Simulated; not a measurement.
# The g tensor of rhombohedral CrCl3, calculated

Wanted: g, the zero-field splitting and the hyperfine couplings of rhombohedral CrCl3. The results are then compared with published measurements.

Method: DFT, PBE+U, plane-wave PAW, PAW set soft_2, collinear spin, scalar-relativistic.

This is a report of a sequence of runs, with most program output left out.

## Step 1: Starting point

It takes space group R-3 (No. 148, trigonal). The conventional cell has a = 5.996 Å, b = 5.996 Å, c = 17.885 Å, α = 90.00°, β = 90.00°, γ = 120.00°. Nearest to Cr lie 6 Cl at 2.35 Å. Cl has 2 Cr at 2.35 Å nearest. Farther neighbours and most contacts between anions are not listed.

Structure file:

```cif
data_structure
_symmetry_space_group_name_H-M 'R-3:H'
_symmetry_Int_Tables_number 148
_cell_length_a 5.9961
_cell_length_b 5.9961
_cell_length_c 17.8852
_cell_angle_alpha 90.000
_cell_angle_beta 90.000
_cell_angle_gamma 120.000
_cell_volume 556.88
loop_
_atom_site_label
_atom_site_type_symbol
_atom_site_symmetry_multiplicity
_atom_site_Wyckoff_symbol
_atom_site_fract_x
_atom_site_fract_y
_atom_site_fract_z
_atom_site_occupancy
Cr1 Cr 6 c 0.33333 0.66667 0.33320 1
Cl1 Cl 18 f 0.35598 0.00030 0.07467 1
```

The structure is a relaxed one from the Materials Project, so its cell can be off by a few per cent.

The 2 Cr moments of the cell that is run start parallel. In a paramagnet exchange averages the ions' tensors into one line, which the cell's tensor stands for; it tells nothing where the spins pair up instead.

## Step 2: The main run

One collinear run gives the spin density, also at the nuclei; a second pass then couples the two spin channels by spin-orbit coupling for several directions of the moment, which gives orbital moments and direction energies. U = 3.5 eV on Cr is meant to offset the tendency of semilocal functionals to spread the spin.

Contents of input.yaml:

```yaml
crystal:
  lattice:
    - [2.9980550308, 1.7309278791, 5.9617363935]
    - [-2.9980550308, 1.7309278791, 5.9617363935]
    - [0.0, -3.4618557582, 5.9617363935]
  atoms:
    - { symbol: Cr, position: [0.33346941, 0.33346941, 0.33346941], spin: 3.0 }
    - { symbol: Cr, position: [0.66653059, 0.66653059, 0.66653059], spin: 3.0 }
    - { symbol: Cl, position: [0.92562468, 0.2810078, 0.56934592] }
    - { symbol: Cl, position: [0.43065408, 0.07437532, 0.7189922] }
    - { symbol: Cl, position: [0.07437532, 0.7189922, 0.43065408] }
    - { symbol: Cl, position: [0.2810078, 0.56934592, 0.92562468] }
    - { symbol: Cl, position: [0.7189922, 0.43065408, 0.07437532] }
    - { symbol: Cl, position: [0.56934592, 0.92562468, 0.2810078] }
magnetization:
  spin_polarized: true
kpoints:
  mp_grid: { grid: [4, 4, 4] }
scf:
  lower_state_search: "off"
  occupations: { method: fermi_dirac, width: 0.01 }
hamiltonian:
  xc: pbe
  hubbard: [{ species: Cr, l: d, u_eff: 3.5 }]
output:
  efg:
    contact_densities: true
    quadrupole_moments_barn: { Cr: -0.15, Cl: -0.08112 }
  forces: true
  eigenstates:
    nscf_kmesh: { grid: [4, 4, 4] }
    top_band: c88
    magnetocrystalline_anisotropy:
      directions:
# [... lines on directions and stored grids left out ...]
```

Command:

```sh
dft run input.yaml --threads 4 --pin off --max-ram 8192MiB --backend cpu --events-out ev --progress --plain --runs-dir out
```

The job ended after 51 s (4 threads of Arm Neoverse V2, shared host; peak memory 0.97 GiB).

The cell carries 6.00 μB, S = 3/2 on each ion. Cr (atom 1) has 6 Cl at 2.35 Å round it and 2.81 μB in its sphere.

From the anisotropy table, summed over the spheres:

| direction | energy (meV) | orbital moment (μB) | on atom 2 (μB) |
| --- | --- | --- | --- |
| [1 0 0] | 0.0000 | -0.0451 | -0.0228 |
| [0 1 0] | 0.0000 | -0.0451 | -0.0228 |
| [0 0 1] | -0.0422 | -0.0439 | -0.0222 |
| [1 1 0] | 0.0000 | -0.0451 | -0.0228 |
| [1 0 1] | -0.0211 | -0.0445 | -0.0225 |
| [0 1 1] | -0.0211 | -0.0445 | -0.0225 |
| [1 1 1] | -0.0141 | -0.0447 | -0.0226 |

With g(n) = 2.0023 + L(n)/S, L and S summed over the cell's ions (S = 3), fitted to a symmetric tensor and averaged over the point group, the principal values are:

| g | axis x | axis y | axis z |
| --- | --- | --- | --- |
| 1.9873 | 1.00 | 0.00 | 0.00 |
| 1.9873 | 0.00 | 1.00 | 0.00 |
| 1.9877 | 0.00 | 0.00 | 1.00 |

The direction energies per ion, fitted to a tensor and divided by S(S − 1/2), give D = -0.114 cm⁻¹ (-3.4 GHz).

Contact couplings, A_iso = (4μ₀/3h) μB g_N μN ρ_s(0)/2S, with the ion's S:

| atom | nucleus | atoms with this value | A_iso (MHz) |
| --- | --- | --- | --- |
| 1 | ⁵³Cr | 2 | 22.9 |
| 3 | ³⁵Cl | 6 | -0.8 |

The ion's own value rests on core polarisation and comes out too small in this program at this level.

## Step 3: Cost against result

No level is known beforehand to be right for these quantities, so the functional, U, numerical settings, the datasets and the positions are varied. All functionals run on PAW datasets made for PBE.

Times are on 4 threads of Arm Neoverse V2, shared host.

| run | mesh | time | moment (μB) | g₁ | g₂ | g₃ | D (MHz) | A_iso ⁵³Cr (MHz) | A_iso ³⁵Cl (MHz) |
| --- | --- | --- | --- | --- | --- | --- | --- | --- | --- |
| PBE+U Cr 3.5 eV | 4×4×4 | 51 s | 3.00 | 1.9873 | 1.9873 | 1.9877 | -3404 | 22.9 | -0.8 |
| PBE | 4×4×4 | 48 s | 3.00 | 1.9888 | 1.9888 | 1.9892 | -4866 | 21.8 | 1.6 |
| LDA | 4×4×4 | 23 s | 3.00 | 1.9870 | 1.9870 | 1.9875 | -5825 | 20.7 | 0.4 |
| PBE+U Cr 2 eV | 4×4×4 | 46 s | 3.00 | 1.9880 | 1.9880 | 1.9884 | -3927 | 22.5 | 0.3 |
| PBE+U Cr 5 eV | 4×4×4 | 47 s | 3.00 | 1.9866 | 1.9866 | 1.9870 | -2978 | 23.2 | -2.2 |
| r2SCAN | 4×4×4 | 40 s | 3.00 | 1.9914 | 1.9914 | 1.9917 | -2937 | 17.7 | 1.6 |
| PBE+U Cr 3.5 eV, relaxed positions | 4×4×4 | 54 s | 3.00 | 1.9868 | 1.9868 | 1.9873 | -2314 | 23.2 | -0.6 |
| PBE+U Cr 3.5 eV, coarser mesh | 3×3×3 | 41 s | 3.00 | 1.9873 | 1.9873 | 1.9877 | -3435 | 22.9 | -0.8 |
| PBE+U Cr 3.5 eV, finer mesh | 5×5×5 | 60 s | 3.00 | 1.9873 | 1.9873 | 1.9877 | -3399 | 22.9 | -0.8 |
| PBE+U Cr 3.5 eV, 50 % more empty bands | 4×4×4 | 58 s | 3.00 | 1.9873 | 1.9873 | 1.9877 | -3413 | 22.9 | -0.8 |
| PBE+U Cr 3.5 eV, cutoff 750 eV | 4×4×4 | 67 s | 3.00 | 1.9873 | 1.9873 | 1.9877 | -3404 | 22.8 | -0.8 |
| PBE+U Cr 3.5 eV, cutoff 350 eV | 4×4×4 | 43 s | 3.00 | 1.9876 | 1.9876 | 1.9880 | -3369 | 22.8 | -0.8 |
| PBE+U Cr 3.5 eV, smearing 0.05 eV | 4×4×4 | 46 s | 3.00 | 1.9873 | 1.9873 | 1.9877 | -3404 | 22.9 | -0.8 |
| PBEsol+U Cr 3.5 eV | 4×4×4 | 47 s | 3.00 | 1.9867 | 1.9868 | 1.9872 | -3609 | 23.6 | -1.7 |
| PBE+U Cr 3.5 eV, JTH datasets | 4×4×4 | 82 s | 3.00 | 1.9873 | 1.9873 | 1.9876 | -3353 | 24.6 | -0.7 |
| PBE, all-electron datasets made in the crystal's potential | 4×4×4 | 65 s | 3.00 | 1.9888 | 1.9889 | 1.9892 | -4753 | 21.2 | 1.5 |
| HSE06 | 3×3×3 | 49 s | 3.00 | - | - | - | - | 31.4 | -0.3 |

## Step 4: A poor choice and what it does

One setting is now spoilt on purpose, to see whether the program objects and how far the results move.

Edit input.yaml of step 2 so:

```diff
@@ -17,3 +17,3 @@
 kpoints:
-  mp_grid: { grid: [4, 4, 4] }
+  mp_grid: { grid: [1, 1, 1] }
 scf:
@@ -30,3 +30,3 @@
   eigenstates:
-    nscf_kmesh: { grid: [4, 4, 4] }
+    nscf_kmesh: { grid: [1, 1, 1] }
     top_band: c88
```

Elapsed: 31 s, on 4 threads; peak memory 0.5 GiB.

The run ends without an error, and it is unsound (one k-point doesn't sample this cell): g averages 1.9879 against 1.9874 and A_iso on Cr (atom 1) is 22.8 MHz against 22.9. The fix: use a mesh as dense as in the main run.

## Step 5: Against experiment

| quantity | measured | calculated | run | agreement |
| --- | --- | --- | --- | --- |
| g for the field along c | 1.97 ± 0.005 at 100 K [1] | 1.988 (1.987 relaxed) | PBE+U Cr 3.5 eV | 45 % of the shift from 2.0023 |
| g for the field perpendicular to c | 1.99 ± 0.005 at 100 K [1] | 1.987 (1.987 relaxed) | PBE+U Cr 3.5 eV | within the printed digits |

[1] frequency-dependent high-field ESR; “Electron spin resonance and ferromagnetic resonance spectroscopy in the high-field phase of the van der Waals magnet CrCl3” (2020; arxiv:2005.14559). In a concentrated magnet the measured line also shifts with demagnetisation and short-range order, most at low temperature and high field.

## Step 6: Outcome

```
spin                : S = 3/2 on Cr (as for Cr³⁺ d³), 6 Cl at 2.35 Å
g                   : ⊥ 1.9873, ∥ 1.9877
D                   : -0.114 cm⁻¹ (-3.4 GHz)
A_iso on Cr, atom 1 : 22.9 MHz (⁵³Cr), unsettled: 17.7 to 31.4 over the runs
A_iso on Cl, atom 3 : -0.8 MHz (³⁵Cl), unsettled: -2.2 to 1.6 over the runs
```

**Reading.** As a paramagnet of local spins, rhombohedral CrCl3 has S = 3/2 on each ion and g = ⊥ 1.9873, ∥ 1.9877, with D = -0.114 cm⁻¹ (-3.4 GHz) (PBE+U Cr 3.5 eV); the run puts the contact coupling on Cr at 23 MHz. Against experiment the calculated g values are off by up to 0.018. The calculated anisotropy has the opposite sense to the measured one. The shift is negative: in a shell less than half full the orbital moment opposes the spin. D < 0: the spin prefers the main axis. The mean g shift is -0.013 at U = 0 eV, -0.014 at U = 2 eV, -0.015 at U = 3.5 eV and -0.016 at U = 5 eV. The changes tried in mesh, the number of bands, cutoff and smearing move g by 0.0003 at most. Over the levels the principal g values move by up to 0.0048. Other datasets (JTH, at their own cutoff of 1230 eV) move it by 0.0000. All-electron datasets move it by 0.0001 at the same functional. The hybrid run has a coarser mesh, so its couplings may mix the effects of exchange and sampling. Over the levels whose D holds up it spans -0.194 cm⁻¹ (-5.83 GHz) to -0.098 cm⁻¹ (-2.94 GHz). Relaxing the positions moves the mean g by -0.0005 and D from -3404 to -2314 MHz. Orbital moments are counted in the atomic spheres alone. The contact coupling of a d ion comes from core polarisation, which the runs underestimate, at times by more than half, by the functional and perhaps by the program's treatment of the core; the orbital part of the hyperfine coupling isn't included. The parallel pattern is a device, not a claim about the crystal's order. In it the couplings also hold the fields sent by neighbouring ions, which cancel in part in other patterns, so they aren't those of a dilute ion. In a concentrated magnet the direction energies also hold anisotropic exchange, and the dipolar anisotropy, which can be as large as this, is left out, so the crystal's easy axis can differ.

Not shown: 1 run that ended in an error and 1 run that was refused.

[Logs are printed without paths, hosts, clocks, repeated set-up lines and the standing remarks that a program may print on its own settings, such as how far it seeks lower states.]

[Hosts, paths, dates, database ids (printed as entryN), source tags and the programs' standing remarks are cut or masked in the printed files.]

[A later check with an all-electron program, on Mn²⁺ in one crystal, gave about the same coupling, so for Mn the shortfall against experiment is probably not the program's treatment of the core; other ions were not checked so.]
